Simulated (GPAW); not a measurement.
The O K edge of atom 3 in NaHO (P2_1), with 1 H at 0.97 Å, 3 Na at 2.30 to 2.38 Å and 2 Na at 2.46 to 2.49 Å (6-fold, site symmetry 1), was computed in 2 ways: full core hole (charged cell) and no core hole. Program and functional: GPAW, LDA, Gaussian full width 0.9 eV up to 4 eV, rising linearly to 3.5 eV at 25 eV; cells of 6 and 12 atoms (the run without a hole in the smaller).

Each run is counted from its own lowest empty level or Fermi level and scaled to a mean of 1 over its first 20 eV.

```csv
E (eV),run 1,run 2
-2.0,0.00,0.00
-1.0,0.00,0.00
0.0,0.02,0.01
1.0,0.22,0.15
2.0,0.82,0.45
3.0,1.00,0.69
4.0,1.82,1.12
5.0,2.23,1.21
6.0,2.45,2.02
7.0,1.54,2.45
8.0,0.93,1.77
9.0,0.61,1.05
10.0,0.61,0.88
11.0,0.68,0.88
12.0,0.75,0.88
13.0,0.87,1.02
14.0,0.88,0.97
15.0,0.79,0.85
16.0,0.72,0.75
17.0,0.69,0.67
18.0,0.78,0.72
19.0,0.94,0.89
20.0,1.04,1.06
21.0,1.02,1.10
22.0,0.94,1.05
23.0,0.88,0.97
24.0,0.84,0.93
25.0,0.81,0.89
26.0,0.73,0.82
27.0,0.62,0.71
28.0,0.54,0.60
29.0,0.52,0.55
30.0,0.56,0.56
31.0,0.61,0.61
32.0,0.63,0.65
```

Which run is which?

Run 1: full core hole (charged cell) (area from −2 to 6 eV 7.5, main maxima 5.8 eV (2.49), 13.5 eV (0.90) and 20.3 eV (1.04)). Run 2: no core hole (area from −2 to 6 eV 4.5, main maxima 6.8 eV (2.47), 13.3 eV (1.03) and 20.9 eV (1.11)). With each curve scaled to its own mean, the area from −2 to 6 eV with the hole is 7.5 against 4.5, and the centre of weight from −1 to 20 eV moves by -0.7 eV, while the pattern of peaks shifts by -1.4 eV: the hole pulls the absorber's empty states down.

Measured cost of the runs behind these results (GPAW, LDA, NaHO, cutoff 500 eV), all on 4 MPI ranks of AMD EPYC 7R43 (Zen 3), shared host:

| run | atoms | k-mesh | spectrum's k-mesh | empty bands | core hole | wall time |
| --- | --- | --- | --- | --- | --- | --- |
| SCF | 6 | 8×7×5 | – | – | – | 18 s |
| core-level spectrum | 6 | 8×7×5 | 7×7×5 | 38 | – | 2.6 min |
| core-level spectrum | 12 | 4×4×4 | 5×5×5 | 72 | FCH | 89 s |

[Banner, clock and machine lines of the logs are left out without a mark of their own.]

[Logs are printed without paths, hosts, clocks, repeated set-up lines and the standing remarks that a program may print on its own settings, such as how far it seeks lower states.]

[Hosts, paths, dates, database ids (printed as entryN), source tags and the programs' standing remarks are cut or masked in the printed files.]

[Lists of maxima count a maximum above −3 eV only where it reaches 4 % of the highest in the window and stands out from its surroundings by 2 % of it (1.5 % where it reaches 55 %); shoulders and weaker maxima are passed over, and of the rest the first, up to two pre-edge ones and the few strongest are named.]
